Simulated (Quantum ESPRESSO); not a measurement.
# RbFeF3: a ladder in the k mesh

Aim: see how far moments and order energies of RbFeF3 move with the k mesh, and what each rung costs.

Method: PBEsol with U = 4.5 eV on Fe d (ortho-atomic projectors); plane waves with GBRV 1.5 PBEsol potentials, no spin-orbit coupling (settings of the first rung), in Quantum ESPRESSO 7.5.

### Step 1. The structure

The structure is cubic, space group Pm-3m (No. 221). The conventional cell has a = 4.221 Å, b = 4.221 Å, c = 4.221 Å, α = 90.00°, β = 90.00°, γ = 90.00°. Rb has 12 F at 2.98 Å nearest. Nearest to Fe lie 6 F at 2.11 Å. Nearest to F lie 2 Fe at 2.11 Å and 4 Rb at 2.98 Å. Farther neighbours and most contacts between anions are not listed.

The cell comes from Materials Project 2023-11-01, a database of computed structures, and need not be the stable phase.

### Step 2. Rung 1, start ferro +

pw.in

```
&CONTROL
  calculation = 'scf'
  prefix = 'pwscf'
  outdir = './tmp'
  pseudo_dir = './pseudo'
  disk_io = 'nowf'
/
&SYSTEM
  ibrav = 0
  nat = 5
  ntyp = 3
  ecutwfc = 40
  ecutrho = 280
  nbnd = 34
  occupations = 'smearing'
  smearing = 'fd'
  degauss = 0.00367493
  nspin = 2
  starting_magnetization(1) = 0
  starting_magnetization(2) = 0.25
  starting_magnetization(3) = 0
/
&ELECTRONS
  conv_thr = 1d-08
  electron_maxstep = 150
  mixing_beta = 0.3
/
ATOMIC_SPECIES
Rb     85.4678 rb_pbesol_v1.uspp.F.UPF
Fe     55.8450 fe_pbesol_v1.5.uspp.F.UPF
F      18.9984 f_pbesol_v1.4.uspp.F.UPF
CELL_PARAMETERS bohr
   7.9759576056    0.0000000000    0.0000000000
   0.0000000000    7.9759576056    0.0000000000
   0.0000000000    0.0000000000    7.9759576056
ATOMIC_POSITIONS crystal
Rb      0.0000000000    0.0000000000    0.0000000000
Fe      0.5000000000    0.5000000000    0.5000000000
F       0.0000000000    0.5000000000    0.5000000000
F       0.5000000000    0.0000000000    0.5000000000
F       0.5000000000    0.5000000000    0.0000000000
K_POINTS automatic
2 2 2 0 0 0
HUBBARD {ortho-atomic}
U Fe-3d 4.5000
```

Started as:

```console
$ OMP_NUM_THREADS=1 mpirun -n 2 pw.x -in pw.in > pw.out
```

The log of the run:

```text
Program PWSCF v.7.5 starts

     Message from routine setup:
     using ibrav=0 with symmetry is DISCOURAGED, use correct ibrav instead

     R & G space division:  proc/nbgrp/npool/nimage =       2
     Subspace diagonalization in iterative solution of the eigenvalue problem:

     Parallelization info
     --------------------
     sticks:   dense  smooth     PW     G-vecs:    dense   smooth      PW
     Min         712     402    120                20120     8634    1470
     Max         713     403    121                20123     8635    1475
     Sum        1425     805    241                40243    17269    2945

     Using Slab Decomposition

     bravais-lattice index     =            0
     lattice parameter (alat)  =       7.9760  a.u.
     unit-cell volume          =     507.3977 (a.u.)^3
     number of atoms/cell      =            5
     number of atomic types    =            3
     number of electrons       =        46.00
     number of Kohn-Sham states=           34
     kinetic-energy cutoff     =      40.0000  Ry
     charge density cutoff     =     280.0000  Ry
     scf convergence threshold =      1.0E-08
     mixing beta               =       0.3000
     number of iterations used =            8  plain     mixing
     Exchange-correlation= SLA  PW   PSX  PSC
                           (   1   4  10   8   0   0   0)
     Hubbard projectors: ortho-atomic
     Hubbard parameters of DFT+U (Dudarev formulation) in eV:
     U(Fe-3d) =  4.5000

     Internal variables: lda_plus_u =T, lda_plus_u_kind = 0

     Internal variables: orbital_resolved =F, hub_pot_fix =F, apply_U = F

     celldm(1)=   7.975958  celldm(2)=   0.000000  celldm(3)=   0.000000
     celldm(4)=   0.000000  celldm(5)=   0.000000  celldm(6)=   0.000000

     crystal axes: (cart. coord. in units of alat)
               a(1) = (   1.000000   0.000000   0.000000 )
               a(2) = (   0.000000   1.000000   0.000000 )
               a(3) = (   0.000000   0.000000   1.000000 )

     reciprocal axes: (cart. coord. in units 2 pi/alat)
               b(1) = (  1.000000  0.000000  0.000000 )
               b(2) = (  0.000000  1.000000  0.000000 )
               b(3) = (  0.000000  0.000000  1.000000 )

     PseudoPot. # 1 for Rb read from file:
     rb_pbesol_v1.uspp.F.UPF
     Pseudo is Ultrasoft + core correction, Zval =  9.0

     PseudoPot. # 2 for Fe read from file:
     fe_pbesol_v1.5.uspp.F.UPF
     Pseudo is Ultrasoft + core correction, Zval = 16.0

     PseudoPot. # 3 for F  read from file:
     f_pbesol_v1.4.uspp.F.UPF
     Pseudo is Ultrasoft, Zval =  7.0

     atomic species   valence    mass     pseudopotential
     Rb                9.00    85.46780     Rb( 1.00)
     Fe               16.00    55.84500     Fe( 1.00)
     F                 7.00    18.99840     F ( 1.00)

     Starting magnetic structure
     atomic species   magnetization
     Rb              0.000
     Fe              0.250
     F               0.000

     48 Sym. Ops., with inversion, found

   Cartesian axes

     site n.     atom                  positions (alat units)
         1        Rb     tau(   1) = (   0.0000000   0.0000000   0.0000000  )
         2        Fe     tau(   2) = (   0.5000000   0.5000000   0.5000000  )
         3        F      tau(   3) = (   0.0000000   0.5000000   0.5000000  )
         4        F      tau(   4) = (   0.5000000   0.0000000   0.5000000  )
         5        F      tau(   5) = (   0.5000000   0.5000000   0.0000000  )

     number of k points=     4  Fermi-Dirac smearing, width (Ry)=  0.0037
                       cart. coord. in units 2pi/alat
        k(    1) = (   0.0000000   0.0000000   0.0000000), wk =   0.1250000
        k(    2) = (   0.0000000   0.0000000  -0.5000000), wk =   0.3750000
        k(    3) = (   0.0000000  -0.5000000  -0.5000000), wk =   0.3750000
        k(    4) = (  -0.5000000  -0.5000000  -0.5000000), wk =   0.1250000

     Dense  grid:    40243 G-vectors     FFT dimensions: (  45,  45,  45)

     Smooth grid:    17269 G-vectors     FFT dimensions: (  36,  36,  36)

     Check: negative core charge=   -0.000019
     Generating pointlists ...
     new r_m :   0.2917 (alat units)  2.3264 (a.u.) for type    1
     new r_m :   0.2063 (alat units)  1.6450 (a.u.) for type    2
     new r_m :   0.2063 (alat units)  1.6450 (a.u.) for type    3

     Initial potential from superposition of free atoms

     starting charge      44.4942, renormalised to      46.0000

     negative rho (up, down):  3.595E-02 3.595E-02

     STARTING HUBBARD OCCUPATIONS:

     =================== HUBBARD OCCUPATIONS ===================
     ------------------------ ATOM    2 ------------------------
     Tr[ns(  2)] (up, down, total) =   5.00000  0.00000  5.00000
     Atomic magnetic moment for atom   2 =   5.00000
     [... lines left out ...]
     Number of occupied Hubbard levels =    5.0000

     Atomic wfc used for Hubbard projectors are orthogonalized

     Starting wfcs are   35 randomized atomic wfcs

     Self-consistent Calculation

     iteration #  1     ecut=    40.00 Ry     beta= 0.30
     Davidson diagonalization with overlap
     ethr =  1.00E-02,  avg # of iterations =  4.1

     =================== HUBBARD OCCUPATIONS ===================
     ------------------------ ATOM    2 ------------------------
     Tr[ns(  2)] (up, down, total) =   4.95705  0.86774  5.82479
     Atomic magnetic moment for atom   2 =   4.08931
     [... lines left out ...]
     Number of occupied Hubbard levels =    5.8248

     Threshold (ethr) on eigenvalues was too large:
     Diagonalizing with lowered threshold

     Davidson diagonalization with overlap
     ethr =  3.94E-04,  avg # of iterations =  3.5

     negative rho (up, down):  3.527E-02 3.526E-02

     total energy              =    -449.03360452 Ry
     estimated scf accuracy    <       0.20344733 Ry

     total magnetization       =     4.25 Bohr mag/cell
     absolute magnetization    =     4.28 Bohr mag/cell

     iteration #  2     ecut=    40.00 Ry     beta= 0.30
     Davidson diagonalization with overlap
     ethr =  4.42E-04,  avg # of iterations =  3.2

     negative rho (up, down):  3.507E-02 3.506E-02

     total energy              =    -449.07061655 Ry
     estimated scf accuracy    <       0.06242962 Ry

     total magnetization       =     4.00 Bohr mag/cell
     absolute magnetization    =     4.01 Bohr mag/cell

     [... further iterations left out ...]

     iteration # 10     ecut=    40.00 Ry     beta= 0.30
     Davidson diagonalization with overlap
     ethr =  1.79E-10,  avg # of iterations =  2.0

     negative rho (up, down):  3.498E-02 3.498E-02

     total energy              =    -449.07575367 Ry
     estimated scf accuracy    <       0.00000002 Ry

     total magnetization       =     4.00 Bohr mag/cell
     absolute magnetization    =     4.04 Bohr mag/cell

     iteration # 11     ecut=    40.00 Ry     beta= 0.30
     Davidson diagonalization with overlap
     ethr =  5.02E-11,  avg # of iterations =  2.2

     negative rho (up, down):  3.498E-02 3.498E-02

     Magnetic moment per site  (integrated on atomic sphere of radius R)
     atom   1 (R=0.292)  charge=  7.3333  magn= -0.0023
     atom   2 (R=0.206)  charge= 13.3965  magn=  3.5375
     atom   3 (R=0.206)  charge=  6.6824  magn=  0.0655
     atom   4 (R=0.206)  charge=  6.6824  magn=  0.0655
     atom   5 (R=0.206)  charge=  6.6824  magn=  0.0655

     End of self-consistent calculation

     =================== HUBBARD OCCUPATIONS ===================
     ------------------------ ATOM    2 ------------------------
     Tr[ns(  2)] (up, down, total) =   4.96796  1.15709  6.12504
     Atomic magnetic moment for atom   2 =   3.81087
     [... lines left out ...]
     Number of occupied Hubbard levels =    6.1250

     [... lines left out ...]
     the Fermi energy is     8.4171 ev

!    total energy              =    -449.07575380 Ry
     estimated scf accuracy    <          3.9E-09 Ry
     smearing contrib. (-TS)   =      -0.00252172 Ry
     internal energy E=F+TS    =    -449.07323208 Ry

     The total energy is F=E-TS. E is the sum of the following terms:
     one-electron contribution =    -285.17169449 Ry
     hartree contribution      =     163.95184928 Ry
     xc contribution           =     -69.69646290 Ry
     ewald contribution        =    -258.29256115 Ry
     Hubbard energy            =       0.13563718 Ry

     total magnetization       =     4.00 Bohr mag/cell
     absolute magnetization    =     4.04 Bohr mag/cell

     convergence has been achieved in  11 iterations

=------------------------------------------------------------------------------=
   JOB DONE.
=------------------------------------------------------------------------------=
```

Wall time 13 s (2 MPI ranks of Arm Neoverse V1, shared host); peak memory 0.24 GiB.

Spin moment in the atom's sphere by atom:

| atom | spin moment in the atom's sphere (μB) |
| --- | --- |
| Rb1 | 0.00 |
| Fe2 | 3.54 |
| F3 | 0.07 |
| F4 | 0.07 |
| F5 | 0.07 |

This step gave:

```
magnetization : 4 μB
final state   : ferromagnetic
```

### Step 3. Rung 1, start antiferro q=(1/2,1/2,1/2) +-

The wavevector q is in fractions of the reciprocal vectors of the crystal's primitive cell, as the cells of these inputs are built from it; moments change sign between cells as cos(2π q·R).

pw.in

```
&CONTROL
  calculation = 'scf'
  prefix = 'pwscf'
  outdir = './tmp'
  pseudo_dir = './pseudo'
  disk_io = 'nowf'
/
&SYSTEM
  ibrav = 0
  nat = 10
  ntyp = 4
  ecutwfc = 40
  ecutrho = 280
  nbnd = 60
  occupations = 'smearing'
  smearing = 'fd'
  degauss = 0.00367493
  nspin = 2
  starting_magnetization(1) = 0
  starting_magnetization(2) = 0.25
  starting_magnetization(3) = -0.25
  starting_magnetization(4) = 0
/
&ELECTRONS
  conv_thr = 2d-08
  electron_maxstep = 150
  mixing_beta = 0.3
/
ATOMIC_SPECIES
Rb     85.4678 rb_pbesol_v1.uspp.F.UPF
Fe1    55.8450 fe_pbesol_v1.5.uspp.F.UPF
Fe2    55.8450 fe_pbesol_v1.5.uspp.F.UPF
F      18.9984 f_pbesol_v1.4.uspp.F.UPF
CELL_PARAMETERS bohr
  15.9519152112    0.0000000000    0.0000000000
   7.9759576056    7.9759576056    0.0000000000
   7.9759576056    0.0000000000    7.9759576056
ATOMIC_POSITIONS crystal
Rb      0.0000000000    0.0000000000    0.0000000000
Rb      0.5000000000    0.0000000000    0.0000000000
Fe1     0.7500000000    0.5000000000    0.5000000000
Fe2     0.2500000000    0.5000000000    0.5000000000
F       0.5000000000    0.5000000000    0.5000000000
F       0.0000000000    0.5000000000    0.5000000000
F       0.0000000000    0.0000000000    0.5000000000
F       0.5000000000    0.0000000000    0.5000000000
F       0.0000000000    0.5000000000    0.0000000000
F       0.5000000000    0.5000000000    0.0000000000
K_POINTS automatic
1 2 2 0 0 0
HUBBARD {ortho-atomic}
U Fe1-3d 4.5000
U Fe2-3d 4.5000
```

The log of the run:

```text
     [... lines left out ...]
Program PWSCF v.7.5 starts
     [... lines left out ...]
     number of atoms/cell      =           10
     [... lines left out ...]
     number of electrons       =        92.00
     number of Kohn-Sham states=           60
     kinetic-energy cutoff     =      40.0000  Ry
     charge density cutoff     =     280.0000  Ry
     scf convergence threshold =      2.0E-08
     [... lines left out ...]
     48 Sym. Ops., with inversion, found (24 have fractional translation)
     [... lines left out ...]
     number of k points=     2  Fermi-Dirac smearing, width (Ry)=  0.0037
     [... lines left out ...]
     iteration # 14     ecut=    40.00 Ry     beta= 0.30
     [... lines left out ...]
     Magnetic moment per site  (integrated on atomic sphere of radius R)
     atom   1 (R=0.146)  charge=  7.3330  magn= -0.0000
     atom   2 (R=0.146)  charge=  7.3330  magn= -0.0000
     atom   3 (R=0.103)  charge= 13.4076  magn=  3.4888
     atom   4 (R=0.103)  charge= 13.4077  magn= -3.4887
     atom   5 (R=0.103)  charge=  6.6839  magn=  0.0000
     atom   6 (R=0.103)  charge=  6.6839  magn=  0.0000
     atom   7 (R=0.103)  charge=  6.6839  magn=  0.0000
     atom   8 (R=0.103)  charge=  6.6839  magn=  0.0000
     atom   9 (R=0.103)  charge=  6.6839  magn=  0.0000
     atom  10 (R=0.103)  charge=  6.6839  magn=  0.0000
     [... lines left out ...]
     Tr[ns(  3)] (up, down, total) =   4.95982  1.17385  6.13367
     [... lines left out ...]
     Tr[ns(  4)] (up, down, total) =   1.17390  4.95982  6.13372
     [... lines left out ...]
     the Fermi energy is     8.5216 ev
!    total energy              =    -898.13320450 Ry
     estimated scf accuracy    <          7.5E-10 Ry
     smearing contrib. (-TS)   =      -0.01346745 Ry
     [... lines left out ...]
     total magnetization       =     0.00 Bohr mag/cell
     absolute magnetization    =     7.68 Bohr mag/cell
     convergence has been achieved in  14 iterations
```

The job ended after 42 s (2 MPI ranks; peak memory 0.5 GiB).

Spin moment in the atom's sphere by atom:

| atom | spin moment in the atom's sphere (μB) |
| --- | --- |
| Rb1 | 0.00 |
| Rb2 | 0.00 |
| Fe3 | 3.49 |
| Fe4 | -3.49 |
| F5 | 0.00 |
| F6 | 0.00 |
| F7 | 0.00 |
| F8 | 0.00 |
| F9 | 0.00 |
| F10 | 0.00 |

Numbers from this step:

- magnetization: 0 μB
- final state: antiferromagnetic

### Step 4. Rung 3, start ferro +

pw.in

```
&CONTROL
  calculation = 'scf'
  prefix = 'pwscf'
  outdir = './tmp'
  pseudo_dir = './pseudo'
  disk_io = 'nowf'
/
&SYSTEM
  ibrav = 0
  nat = 5
  ntyp = 3
  ecutwfc = 40
  ecutrho = 280
  nbnd = 34
  occupations = 'smearing'
  smearing = 'fd'
  degauss = 0.00367493
  nspin = 2
  starting_magnetization(1) = 0
  starting_magnetization(2) = 0.25
  starting_magnetization(3) = 0
/
&ELECTRONS
  conv_thr = 1d-08
  electron_maxstep = 150
  mixing_beta = 0.3
/
ATOMIC_SPECIES
Rb     85.4678 rb_pbesol_v1.uspp.F.UPF
Fe     55.8450 fe_pbesol_v1.5.uspp.F.UPF
F      18.9984 f_pbesol_v1.4.uspp.F.UPF
CELL_PARAMETERS bohr
   7.9759576056    0.0000000000    0.0000000000
   0.0000000000    7.9759576056    0.0000000000
   0.0000000000    0.0000000000    7.9759576056
ATOMIC_POSITIONS crystal
Rb      0.0000000000    0.0000000000    0.0000000000
Fe      0.5000000000    0.5000000000    0.5000000000
F       0.0000000000    0.5000000000    0.5000000000
F       0.5000000000    0.0000000000    0.5000000000
F       0.5000000000    0.5000000000    0.0000000000
K_POINTS automatic
4 4 4 0 0 0
HUBBARD {ortho-atomic}
U Fe-3d 4.5000
```

Started as:

```console
$ OMP_NUM_THREADS=1 mpirun -n 2 pw.x -nk 2 -in pw.in > pw.out
```

The log of the run:

```text
     [... lines left out ...]
Program PWSCF v.7.5 starts
     [... lines left out ...]
     number of atoms/cell      =            5
     [... lines left out ...]
     number of electrons       =        46.00
     number of Kohn-Sham states=           34
     kinetic-energy cutoff     =      40.0000  Ry
     charge density cutoff     =     280.0000  Ry
     scf convergence threshold =      1.0E-08
     [... lines left out ...]
     48 Sym. Ops., with inversion, found
     [... lines left out ...]
     number of k points=    10  Fermi-Dirac smearing, width (Ry)=  0.0037
     [... lines left out ...]
     iteration # 11     ecut=    40.00 Ry     beta= 0.30
     [... lines left out ...]
     Magnetic moment per site  (integrated on atomic sphere of radius R)
     atom   1 (R=0.292)  charge=  7.3328  magn= -0.0020
     atom   2 (R=0.206)  charge= 13.3997  magn=  3.5323
     atom   3 (R=0.206)  charge=  6.6827  magn=  0.0630
     atom   4 (R=0.206)  charge=  6.6827  magn=  0.0630
     atom   5 (R=0.206)  charge=  6.6827  magn=  0.0630
     [... lines left out ...]
     Tr[ns(  2)] (up, down, total) =   4.96819  1.15677  6.12496
     [... lines left out ...]
     the Fermi energy is     8.4127 ev
!    total energy              =    -449.07124688 Ry
     estimated scf accuracy    <          3.6E-09 Ry
     smearing contrib. (-TS)   =      -0.00290842 Ry
     [... lines left out ...]
     total magnetization       =     4.00 Bohr mag/cell
     absolute magnetization    =     4.03 Bohr mag/cell
     convergence has been achieved in  11 iterations
```

The job ended after 21 s (2 MPI ranks; peak memory 0.32 GiB).

Numbers from this step:

* magnetization: 4 μB
* final state: ferromagnetic
* largest moment: 3.532 μB

### Step 5. Rung 3, start antiferro q=(1/2,1/2,1/2) +-

pw.in

```
&CONTROL
  calculation = 'scf'
  prefix = 'pwscf'
  outdir = './tmp'
  pseudo_dir = './pseudo'
  disk_io = 'nowf'
/
&SYSTEM
  ibrav = 0
  nat = 10
  ntyp = 4
  ecutwfc = 40
  ecutrho = 280
  nbnd = 60
  occupations = 'smearing'
  smearing = 'fd'
  degauss = 0.00367493
  nspin = 2
  starting_magnetization(1) = 0
  starting_magnetization(2) = 0.25
  starting_magnetization(3) = -0.25
  starting_magnetization(4) = 0
/
&ELECTRONS
  conv_thr = 2d-08
  electron_maxstep = 150
  mixing_beta = 0.3
/
ATOMIC_SPECIES
Rb     85.4678 rb_pbesol_v1.uspp.F.UPF
Fe1    55.8450 fe_pbesol_v1.5.uspp.F.UPF
Fe2    55.8450 fe_pbesol_v1.5.uspp.F.UPF
F      18.9984 f_pbesol_v1.4.uspp.F.UPF
CELL_PARAMETERS bohr
  15.9519152112    0.0000000000    0.0000000000
   7.9759576056    7.9759576056    0.0000000000
   7.9759576056    0.0000000000    7.9759576056
ATOMIC_POSITIONS crystal
Rb      0.0000000000    0.0000000000    0.0000000000
Rb      0.5000000000    0.0000000000    0.0000000000
Fe1     0.7500000000    0.5000000000    0.5000000000
Fe2     0.2500000000    0.5000000000    0.5000000000
F       0.5000000000    0.5000000000    0.5000000000
F       0.0000000000    0.5000000000    0.5000000000
F       0.0000000000    0.0000000000    0.5000000000
F       0.5000000000    0.0000000000    0.5000000000
F       0.0000000000    0.5000000000    0.0000000000
F       0.5000000000    0.5000000000    0.0000000000
K_POINTS automatic
2 4 4 0 0 0
HUBBARD {ortho-atomic}
U Fe1-3d 4.5000
U Fe2-3d 4.5000
```

The log of the run:

```text
     [... lines left out ...]
Program PWSCF v.7.5 starts
     [... lines left out ...]
     number of atoms/cell      =           10
     [... lines left out ...]
     number of electrons       =        92.00
     number of Kohn-Sham states=           60
     kinetic-energy cutoff     =      40.0000  Ry
     charge density cutoff     =     280.0000  Ry
     scf convergence threshold =      2.0E-08
     [... lines left out ...]
     48 Sym. Ops., with inversion, found (24 have fractional translation)
     [... lines left out ...]
     number of k points=     6  Fermi-Dirac smearing, width (Ry)=  0.0037
     [... lines left out ...]
     iteration # 16     ecut=    40.00 Ry     beta= 0.30
     [... lines left out ...]
     Magnetic moment per site  (integrated on atomic sphere of radius R)
     atom   1 (R=0.146)  charge=  7.3326  magn=  0.0000
     atom   2 (R=0.146)  charge=  7.3326  magn=  0.0000
     atom   3 (R=0.103)  charge= 13.4057  magn=  3.5058
     atom   4 (R=0.103)  charge= 13.4058  magn= -3.5058
     atom   5 (R=0.103)  charge=  6.6842  magn=  0.0000
     atom   6 (R=0.103)  charge=  6.6842  magn=  0.0000
     atom   7 (R=0.103)  charge=  6.6842  magn=  0.0000
     atom   8 (R=0.103)  charge=  6.6842  magn=  0.0000
     atom   9 (R=0.103)  charge=  6.6842  magn=  0.0000
     atom  10 (R=0.103)  charge=  6.6842  magn=  0.0000
     [... lines left out ...]
     Tr[ns(  3)] (up, down, total) =   4.96442  1.16197  6.12639
     [... lines left out ...]
     Tr[ns(  4)] (up, down, total) =   1.16202  4.96442  6.12644
     [... lines left out ...]
     the Fermi energy is     8.5083 ev
!    total energy              =    -898.12933304 Ry
     estimated scf accuracy    <          1.2E-09 Ry
     smearing contrib. (-TS)   =      -0.01385327 Ry
     [... lines left out ...]
     total magnetization       =     0.00 Bohr mag/cell
     absolute magnetization    =     7.73 Bohr mag/cell
     convergence has been achieved in  16 iterations
```

Run time: 91 s. Hardware: 2 MPI ranks; peak memory 0.59 GiB; 3 min of CPU time.

Numbers from this step:

```yaml
magnetization: 0 μB
final_state: antiferromagnetic
largest_moment: 3.506 μB
```

(Part 1 of 2 ends here.)

[Logs and program files are shortened in this print: banners, set-up blocks, solver, clock and traceback lines can be left out without a mark of their own.]

[Logs are printed without paths, hosts, clocks, repeated set-up lines and the standing remarks that a program may print on its own settings, such as how far it seeks lower states.]

[Hosts, paths, dates, database ids (printed as entryN), source tags and the programs' standing remarks are cut or masked in the printed files.]

[Where a cell is said to come from a database of computed structures, the database is the Materials Project.]
